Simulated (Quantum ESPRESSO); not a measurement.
# Tuning a hybrid functional on ZnS, part 2 of 3

How does the gap of ZnS depend on the share of exact exchange in a hybrid functional?

Quantum ESPRESSO 7.5; DFT PBE, scalar-relativistic, plane waves, PseudoDojo norm-conserving pseudopotentials, table sr-pbe-0.4.1-standard (the session's first sound run).

So far, gap on the ground-state mesh (eV): step 2 (ground state) 2.11.

The database entry behind the starting cell differs from later determinations by our own check (about 0.1 % short), so it need not match the best structure at ambient conditions.

### 3. Hybrid run, α = 0.01

A share α of the semilocal exchange (in the screened form, of its short-range part) is replaced by exact exchange; cell, mesh and files are the same in all hybrid runs, which are listed by α.

This step: DFT PBE0-type hybrid, scalar-relativistic, plane waves, PseudoDojo norm-conserving pseudopotentials, table sr-pbe-0.4.1-standard (Quantum ESPRESSO 7.5).

scf.in

```
&control
   calculation = 'scf'
   prefix = 'x'
   outdir = './tmp'
   pseudo_dir = './pseudo'
   tprnfor = .false.
   tstress = .false.
/
&system
   ibrav = 0
   nat = 2
   ntyp = 2
   ecutwfc = 84.0
   input_dft = 'pbe0'
   occupations = 'fixed'
   nbnd = 15
   nqx1 = 4
   nqx2 = 4
   nqx3 = 4
   ecutfock = 126
   exx_fraction = 0.01
/
&electrons
   conv_thr = 1.0d-08
   mixing_beta = 0.7
   electron_maxstep = 100
/
ATOMIC_SPECIES
 Zn     65.3800  Zn.upf
 S      32.0600  S.upf
CELL_PARAMETERS angstrom
     0.000000000    2.702000000    2.702000000
     2.702000000    0.000000000    2.702000000
     2.702000000    2.702000000    0.000000000
ATOMIC_POSITIONS crystal
 Zn     0.750000000   0.750000000   0.750000000
 S      0.000000000   0.000000000   0.000000000
K_POINTS automatic
 4 4 4 0 0 0
```

Command:

```bash
> OMP_NUM_THREADS=1 mpirun -n 4 pw.x -nk 4 -in scf.in > scf.out
```

Log:

```text
[banner, memory and clock lines left out]
Program PWSCF v.7.5

     IMPORTANT: XC functional enforced from input :
     Exchange-correlation= PBE0
                           (   6   4   8   4   0   0   0)
     EXX-fraction              =        0.25
     Any further DFT definition will be discarded
     Please, verify this is what you really want

     EXX fraction changed:   0.01
     Message from routine setup :
     BEWARE: nonlinear core correction is not consistent with hybrid XC
     Message from routine setup:
     using ibrav=0 with symmetry is DISCOURAGED, use correct ibrav instead

     EXX: q-point mesh:     4    4    4
     EXX: setup a grid of 64 q-points centered on each k-point
     (k+q)-points:
   0.0000000   0.0000000   0.0000000         1    1
   0.1767767   0.1767767  -0.1767767         2    1
  -0.3535534  -0.3535534   0.3535534         3    1
  -0.1767767  -0.1767767   0.1767767         2   -1
   0.1767767  -0.1767767   0.1767767         2    4
   0.3535534   0.0000000  -0.0000000         4    1
  -0.1767767  -0.5303301   0.5303301         5    1
   0.0000000  -0.3535534   0.3535534         6    1
  -0.3535534   0.3535534  -0.3535534         3    4
  -0.1767767   0.5303301  -0.5303301         5    4
  -0.7071068  -0.0000000   0.0000000         7    1
   0.1767767  -0.5303301   0.5303301         5   -4
  -0.1767767   0.1767767  -0.1767767         2   -4
  -0.0000000   0.3535534  -0.3535534         6   -1
   0.1767767   0.5303301  -0.5303301         5   -1
  -0.3535534  -0.0000000   0.0000000         4   -1
[...]
0.5303301  -0.5303301   0.1767767         5   -9
   0.7071068  -0.3535534   0.0000000         8   -1
   0.1767767   0.5303301   0.5303301         5    2
  -0.3535534  -0.0000000  -0.3535534         6    6
   0.0000000  -0.0000000  -0.3535534         4   -9
  -0.5303301  -0.5303301   0.1767767         5   12
  -0.3535534  -0.3535534   0.0000000         6  -11
  -0.1767767  -0.1767767  -0.1767767         2    2

     G-vector sticks info

     bravais-lattice index     =            0
     lattice parameter (alat)  =       7.2210  a.u.
     unit-cell volume          =     266.2457 (a.u.)^3
     number of atoms/cell      =            2
     number of atomic types    =            2
     number of electrons       =        26.00
     number of Kohn-Sham states=           15
     kinetic-energy cutoff     =      84.0000  Ry
     charge density cutoff     =     336.0000  Ry
     cutoff for Fock operator  =     126.0000  Ry
     scf convergence threshold =      1.0E-08
     mixing beta               =       0.7000
     number of iterations used =            8  plain     mixing
     Exchange-correlation= PBE0
                           (   6   4   8   4   0   0   0)
     EXX-fraction              =        0.01

     celldm(1)=   7.221031  celldm(2)=   0.000000  celldm(3)=   0.000000
     celldm(4)=   0.000000  celldm(5)=   0.000000  celldm(6)=   0.000000

     crystal axes: (cart. coord. in units of alat)
               a(1) = (   0.000000   0.707107   0.707107 )
               a(2) = (   0.707107   0.000000   0.707107 )
               a(3) = (   0.707107   0.707107   0.000000 )

     reciprocal axes: (cart. coord. in units 2 pi/alat)
               b(1) = ( -0.707107  0.707107  0.707107 )
               b(2) = (  0.707107 -0.707107  0.707107 )
               b(3) = (  0.707107  0.707107 -0.707107 )

     PseudoPot. # 1 for Zn read from file:
     ./pseudo/Zn.upf
     Pseudo is Norm-conserving + core correction, Zval = 20.0
     Using radial grid of 1326 points,  6 beta functions with:
                l(1) =   0
                l(2) =   0
                l(3) =   1
                l(4) =   1
                l(5) =   2
                l(6) =   2

     PseudoPot. # 2 for S  read from file:
     ./pseudo/S.upf
     Pseudo is Norm-conserving + core correction, Zval =  6.0
     Using radial grid of 1146 points,  6 beta functions with:
                l(1) =   0
                l(2) =   0
                l(3) =   1
                l(4) =   1
                l(5) =   2
                l(6) =   2

     atomic species   valence    mass     pseudopotential
     Zn               20.00    65.38000     Zn( 1.00)
     S                 6.00    32.06000     S ( 1.00)

     24 Sym. Ops. (no inversion) found

   Cartesian axes

     site n.     atom                  positions (alat units)
         1        Zn     tau(   1) = (   1.0606602   1.0606602   1.0606602  )
         2        S      tau(   2) = (   0.0000000   0.0000000   0.0000000  )

     number of k points=     8
                       cart. coord. in units 2pi/alat
        k(    1) = (   0.0000000   0.0000000   0.0000000), wk =   0.0312500
        k(    2) = (   0.1767767   0.1767767  -0.1767767), wk =   0.2500000
        k(    3) = (  -0.3535534  -0.3535534   0.3535534), wk =   0.1250000
        k(    4) = (   0.3535534   0.0000000   0.0000000), wk =   0.1875000
        k(    5) = (  -0.1767767  -0.5303301   0.5303301), wk =   0.7500000
        k(    6) = (   0.0000000  -0.3535534   0.3535534), wk =   0.3750000
        k(    7) = (  -0.7071068   0.0000000   0.0000000), wk =   0.0937500
        k(    8) = (  -0.7071068   0.3535534   0.0000000), wk =   0.1875000

     Dense  grid:    27581 G-vectors     FFT dimensions: (  45,  45,  45)

     EXX: ACE will be initialized later

     Initial potential from superposition of free atoms

     starting charge      25.9998, renormalised to      26.0000
     Starting wfcs are   14 randomized atomic wfcs +    1 random wfcs

     per-process dynamical memory:    23.5 Mb

     Self-consistent Calculation

     iteration #  1     ecut=    84.00 Ry     beta= 0.70
     Davidson diagonalization with overlap
     ethr =  1.00E-02,  avg # of iterations =  4.8

     Threshold (ethr) on eigenvalues was too large:
     Diagonalizing with lowered threshold

     Davidson diagonalization with overlap
     ethr =  4.06E-04,  avg # of iterations =  1.5

     total energy              =    -440.23406637 Ry
     estimated scf accuracy    <       0.10218670 Ry

     iteration #  2     ecut=    84.00 Ry     beta= 0.70
     Davidson diagonalization with overlap
     ethr =  3.93E-04,  avg # of iterations =  2.5

     total energy              =    -440.26418634 Ry
     estimated scf accuracy    <       0.04571117 Ry

     iteration #  3     ecut=    84.00 Ry     beta= 0.70
     Davidson diagonalization with overlap
     ethr =  1.76E-04,  avg # of iterations =  2.0

     total energy              =    -440.27365884 Ry
     estimated scf accuracy    <       0.00057602 Ry

     iteration #  4     ecut=    84.00 Ry     beta= 0.70
[...]
k = 0.1768 0.1768-0.1768 (  3461 PWs)   bands (ev):

  -117.5894 -71.7515 -71.7515 -71.7515  -5.3851   1.0206   1.0377   1.0377
     1.4653   1.4653   4.4907   6.8587   6.8587  10.7924  14.2460

          k =-0.3536-0.3536 0.3536 (  3444 PWs)   bands (ev):

  -117.5894 -71.7516 -71.7515 -71.7515  -4.8780   1.0852   1.0852   1.4944
     1.4944   1.6698   2.0333   6.4612   6.4612  10.6252  14.2177

          k = 0.3536 0.0000 0.0000 (  3479 PWs)   bands (ev):

  -117.5894 -71.7515 -71.7515 -71.7515  -5.2435   0.9235   1.1170   1.1170
     1.4249   1.5011   4.7541   6.0916   6.0916  11.8042  11.8840

          k =-0.1768-0.5303 0.5303 (  3454 PWs)   bands (ev):

  -117.5894 -71.7516 -71.7515 -71.7515  -4.7336   1.0539   1.1964   1.3086
     1.5074   1.6319   2.8462   4.9295   5.7329  11.6436  13.2921

          k = 0.0000-0.3536 0.3536 (  3463 PWs)   bands (ev):

  -117.5894 -71.7516 -71.7515 -71.7515  -4.9047   1.0937   1.1273   1.2522
     1.4491   1.5265   3.3691   4.8160   6.4237  12.1537  13.9821

          k =-0.7071 0.0000 0.0000 (  3442 PWs)   bands (ev):

  -117.5894 -71.7516 -71.7515 -71.7515  -4.5649   0.9449   1.3127   1.3127
     1.5387   1.6837   2.7594   5.1077   5.1077  10.7219  11.3875

          k =-0.7071 0.3536 0.0000 (  3448 PWs)   bands (ev):

  -117.5894 -71.7516 -71.7516 -71.7515  -4.5590   1.1026   1.2515   1.4063
     1.4284   1.8666   2.7344   4.5797   4.6115  13.0127  13.3470

     highest occupied, lowest unoccupied level (ev):     7.3273    9.4311

!    total energy              =    -440.27375995 Ry
     estimated scf accuracy    <          5.3E-09 Ry

     convergence has been achieved in   8 iterations

     Using ACE for calculation of exact exchange

     EXX grid:     6375 G-vectors     FFT dimensions: (  25,  25,  25)
     ACE projected onto    15 (nbndproj) and applied to    15 (nbnd) bands

     EXX: now go back to refine exchange calculation

     per-process dynamical memory:   270.7 Mb

     Self-consistent Calculation

     iteration #  1     ecut=    84.00 Ry     beta= 0.70
     Davidson diagonalization with overlap
     ethr =  8.12E-11,  avg # of iterations =  7.9

     total energy              =    -440.18684596 Ry
     estimated scf accuracy    <       0.00000306 Ry

     iteration #  2     ecut=    84.00 Ry     beta= 0.70
     Davidson diagonalization with overlap
     ethr =  1.18E-08,  avg # of iterations =  2.0

     total energy              =    -440.18684626 Ry
     estimated scf accuracy    <       0.00000061 Ry

     iteration #  3     ecut=    84.00 Ry     beta= 0.70
     Davidson diagonalization with overlap
     ethr =  2.36E-09,  avg # of iterations =  2.0

     total energy              =    -440.18684642 Ry
     estimated scf accuracy    <       0.00000009 Ry

     iteration #  4     ecut=    84.00 Ry     beta= 0.70
     Davidson diagonalization with overlap
     ethr =  3.43E-10,  avg # of iterations =  2.0

     End of self-consistent calculation

          k = 0.0000 0.0000 0.0000 (  3479 PWs)   bands (ev):

  -117.8662 -71.9760 -71.9760 -71.9760  -5.8994   0.8688   0.8688   0.8688
     1.3591   1.3591   7.2854   7.2854   7.2854   9.4647  13.7282

          k = 0.1768 0.1768-0.1768 (  3461 PWs)   bands (ev):

  -117.8662 -71.9760 -71.9759 -71.9759  -5.4751   0.9217   0.9354   0.9354
     1.3609   1.3609   4.4366   6.8153   6.8153  10.8277  14.2846

          k =-0.3536-0.3536 0.3536 (  3444 PWs)   bands (ev):

  -117.8662 -71.9761 -71.9760 -71.9760  -4.9659   0.9827   0.9827   1.3897
     1.3897   1.5671   1.9740   6.4165   6.4165  10.6595  14.2549

          k = 0.3536 0.0000 0.0000 (  3479 PWs)   bands (ev):

  -117.8662 -71.9760 -71.9759 -71.9759  -5.3330   0.8253   1.0146   1.0146
     1.3207   1.3966   4.7012   6.0453   6.0453  11.8348  11.9211

          k =-0.1768-0.5303 0.5303 (  3454 PWs)   bands (ev):

  -117.8662 -71.9761 -71.9760 -71.9760  -4.8213   0.9547   1.0937   1.2069
     1.4027   1.5308   2.7838   4.8786   5.6855  11.6754  13.3309

          k = 0.0000-0.3536 0.3536 (  3463 PWs)   bands (ev):

  -117.8662 -71.9760 -71.9760 -71.9759  -4.9930   0.9919   1.0247   1.1553
     1.3448   1.4232   3.3080   4.7646   6.3787  12.1929  14.0190

          k =-0.7071 0.0000 0.0000 (  3442 PWs)   bands (ev):

  -117.8662 -71.9761 -71.9760 -71.9760  -4.6518   0.8504   1.2094   1.2094
     1.4338   1.5816   2.6933   5.0586   5.0586  10.7460  11.4199

          k =-0.7071 0.3536 0.0000 (  3448 PWs)   bands (ev):

  -117.8661 -71.9760 -71.9760 -71.9760  -4.6464   1.0024   1.1476   1.3047
     1.3237   1.7641   2.6773   4.5304   4.5562  13.0423  13.3932

     highest occupied, lowest unoccupied level (ev):     7.2854    9.4647

!    total energy              =    -440.18684644 Ry
     estimated scf accuracy    <          7.3E-10 Ry

     convergence has been achieved in   4 iterations

     Using ACE for calculation of exact exchange
     ACE projected onto    15 (nbndproj) and applied to    15 (nbnd) bands

     total energy              =    -440.18684652 Ry
     Harris-Foulkes estimate   =    -440.18684652 Ry
     est. exchange err (dexx)  =       0.00000008 Ry
     - averaged Fock potential =       0.79475389 Ry
     + Fock energy (ACE)       =      -0.39739878 Ry

     EXX: now go back to refine exchange calculation

     per-process dynamical memory:   267.2 Mb

     Self-consistent Calculation

     iteration #  1     ecut=    84.00 Ry     beta= 0.70
     Davidson diagonalization with overlap
     ethr =  3.43E-10,  avg # of iterations =  1.1

     Threshold (ethr) on eigenvalues was too large:
     Diagonalizing with lowered threshold

     Davidson diagonalization with overlap
     ethr =  4.02E-12,  avg # of iterations =  2.1

     End of self-consistent calculation

          k = 0.0000 0.0000 0.0000 (  3479 PWs)   bands (ev):

  -117.8657 -71.9756 -71.9756 -71.9756  -5.8995   0.8689   0.8689   0.8689
     1.3593   1.3593   7.2853   7.2853   7.2853   9.4648  13.7283

          k = 0.1768 0.1768-0.1768 (  3461 PWs)   bands (ev):

  -117.8657 -71.9757 -71.9756 -71.9756  -5.4752   0.9219   0.9356   0.9356
     1.3611   1.3611   4.4366   6.8152   6.8152  10.8277  14.2846

          k =-0.3536-0.3536 0.3536 (  3444 PWs)   bands (ev):

  -117.8657 -71.9757 -71.9756 -71.9756  -4.9660   0.9829   0.9829   1.3899
     1.3899   1.5673   1.9740   6.4164   6.4164  10.6596  14.2549

          k = 0.3536 0.0000 0.0000 (  3479 PWs)   bands (ev):

  -117.8656 -71.9757 -71.9756 -71.9756  -5.3331   0.8254   1.0148   1.0148
     1.3210   1.3968   4.7012   6.0452   6.0452  11.8348  11.9211

          k =-0.1768-0.5303 0.5303 (  3454 PWs)   bands (ev):

  -117.8657 -71.9757 -71.9756 -71.9756  -4.8214   0.9549   1.0939   1.2071
     1.4029   1.5310   2.7838   4.8786   5.6855  11.6755  13.3310

          k = 0.0000-0.3536 0.3536 (  3463 PWs)   bands (ev):

  -117.8656 -71.9757 -71.9756 -71.9756  -4.9931   0.9921   1.0249   1.1554
     1.3450   1.4234   3.3081   4.7646   6.3787  12.1930  14.0190

          k =-0.7071 0.0000 0.0000 (  3442 PWs)   bands (ev):

  -117.8657 -71.9757 -71.9756 -71.9756  -4.6519   0.8506   1.2096   1.2096
     1.4340   1.5818   2.6934   5.0585   5.0585  10.7460  11.4200

          k =-0.7071 0.3536 0.0000 (  3448 PWs)   bands (ev):

  -117.8656 -71.9757 -71.9756 -71.9756  -4.6465   1.0026   1.1478   1.3049
     1.3239   1.7643   2.6773   4.5304   4.5562  13.0423  13.3932

     highest occupied, lowest unoccupied level (ev):     7.2853    9.4648

!    total energy              =    -440.18684652 Ry
     estimated scf accuracy    <          1.5E-09 Ry

     convergence has been achieved in   1 iterations

     Using ACE for calculation of exact exchange
     ACE projected onto    15 (nbndproj) and applied to    15 (nbnd) bands

!!   total energy              =    -440.18684652 Ry
     Harris-Foulkes estimate   =    -440.18684652 Ry
     est. exchange err (dexx)  =          2.8E-11 Ry
     - averaged Fock potential =       0.79479724 Ry
     + Fock energy (ACE)       =      -0.39739846 Ry

     EXX self-consistency reached

     XML data file, charge density, pseudopotentials, collected wavefunctions
```

Elapsed: 65 s, on 4 MPI ranks of Arm Neoverse N1, shared host; peak memory 0.3 GiB.

Numbers from this step:

```yaml
free_energy: -5989.0472 eV
energy_per_atom: -2994.5236 eV
gap_on_the_mesh_of_this_run: 2.179 eV
```

At α = 0.01 the gap is 2.179 eV.

### 4. Hybrid run, α = 0.05

Against step 3, at the same geometry, the exact exchange changes.

scf.in, as its differences from that of step 3:

```diff
@@ -20,3 +20,3 @@
    ecutfock = 126
-   exx_fraction = 0.01
+   exx_fraction = 0.05
 /
```

Log:

```text
[banner, memory and clock lines left out]
Program PWSCF v.7.5

     IMPORTANT: XC functional enforced from input :
     Exchange-correlation= PBE0
                           (   6   4   8   4   0   0   0)
     EXX-fraction              =        0.25
     Any further DFT definition will be discarded
     Please, verify this is what you really want

     EXX fraction changed:   0.05
     Message from routine setup :
     BEWARE: nonlinear core correction is not consistent with hybrid XC
[...]
estimated scf accuracy    <          1.5E-09 Ry

     convergence has been achieved in   1 iterations

     Using ACE for calculation of exact exchange
     ACE projected onto    15 (nbndproj) and applied to    15 (nbnd) bands

!!   total energy              =    -439.83948586 Ry
     Harris-Foulkes estimate   =    -439.83948587 Ry
     est. exchange err (dexx)  =          2.6E-10 Ry
     - averaged Fock potential =       3.97568464 Ry
     + Fock energy (ACE)       =      -1.98784282 Ry

     EXX self-consistency reached

     XML data file, charge density, pseudopotentials, collected wavefunctions
```

Wall time 87 s (4 MPI ranks); peak memory 0.3 GiB; 5.8 min of CPU time.

At α = 0.05 the gap is 2.484 eV, +304 meV from α = 0.01.

### 5. Hybrid run, α = 0.1

The geometry of step 4 again, with the exact exchange changed.

scf.in, as its differences from that of step 4:

```diff
@@ -20,3 +20,3 @@
    ecutfock = 126
-   exx_fraction = 0.05
+   exx_fraction = 0.1
 /
```

Log:

```text
[banner, memory and clock lines left out]
Program PWSCF v.7.5

     IMPORTANT: XC functional enforced from input :
     Exchange-correlation= PBE0
                           (   6   4   8   4   0   0   0)
     EXX-fraction              =        0.25
     Any further DFT definition will be discarded
     Please, verify this is what you really want

     EXX fraction changed:   0.10
     Message from routine setup :
     BEWARE: nonlinear core correction is not consistent with hybrid XC
[...]
estimated scf accuracy    <          8.5E-09 Ry

     convergence has been achieved in   1 iterations

     Using ACE for calculation of exact exchange
     ACE projected onto    15 (nbndproj) and applied to    15 (nbnd) bands

!!   total energy              =    -439.40593564 Ry
     Harris-Foulkes estimate   =    -439.40593564 Ry
     est. exchange err (dexx)  =          4.4E-09 Ry
     - averaged Fock potential =       7.95551858 Ry
     + Fock energy (ACE)       =      -3.97777648 Ry

     EXX self-consistency reached

     XML data file, charge density, pseudopotentials, collected wavefunctions
```

Run time: 88 s. Hardware: 4 MPI ranks; peak memory 0.3 GiB.

At α = 0.1 the gap is 2.869 eV, +385 meV from α = 0.05.

### 6. Hybrid run, α = 0.15

The geometry of step 5 again, with the exact exchange changed.

scf.in, as its differences from that of step 5:

```diff
@@ -20,3 +20,3 @@
    ecutfock = 126
-   exx_fraction = 0.1
+   exx_fraction = 0.15
 /
```

Log:

```text
[banner, memory and clock lines left out]
Program PWSCF v.7.5

     IMPORTANT: XC functional enforced from input :
     Exchange-correlation= PBE0
                           (   6   4   8   4   0   0   0)
     EXX-fraction              =        0.25
     Any further DFT definition will be discarded
     Please, verify this is what you really want

     EXX fraction changed:   0.15
     Message from routine setup :
     BEWARE: nonlinear core correction is not consistent with hybrid XC
[...]
estimated scf accuracy    <          2.4E-09 Ry

     convergence has been achieved in   2 iterations

     Using ACE for calculation of exact exchange
     ACE projected onto    15 (nbndproj) and applied to    15 (nbnd) bands

!!   total energy              =    -438.97309523 Ry
     Harris-Foulkes estimate   =    -438.97309523 Ry
     est. exchange err (dexx)  =          2.1E-09 Ry
     - averaged Fock potential =      11.93936087 Ry
     + Fock energy (ACE)       =      -5.96969032 Ry

     EXX self-consistency reached

     XML data file, charge density, pseudopotentials, collected wavefunctions
```

Run time: 1.8 min. Hardware: 4 MPI ranks; peak memory 0.3 GiB; 7.3 min of CPU time.

At α = 0.15 the gap is 3.257 eV, +389 meV from α = 0.1.

[end of part 2 of 3]

[Launcher and loader lines and one remark on files are left out of these logs.]

[Logs are printed without paths, hosts, clocks, repeated set-up lines and the standing remarks that a program may print on its own settings, such as how far it seeks lower states.]

[Hosts, paths, dates, database ids (printed as entryN), source tags and the programs' standing remarks are cut or masked in the printed files.]
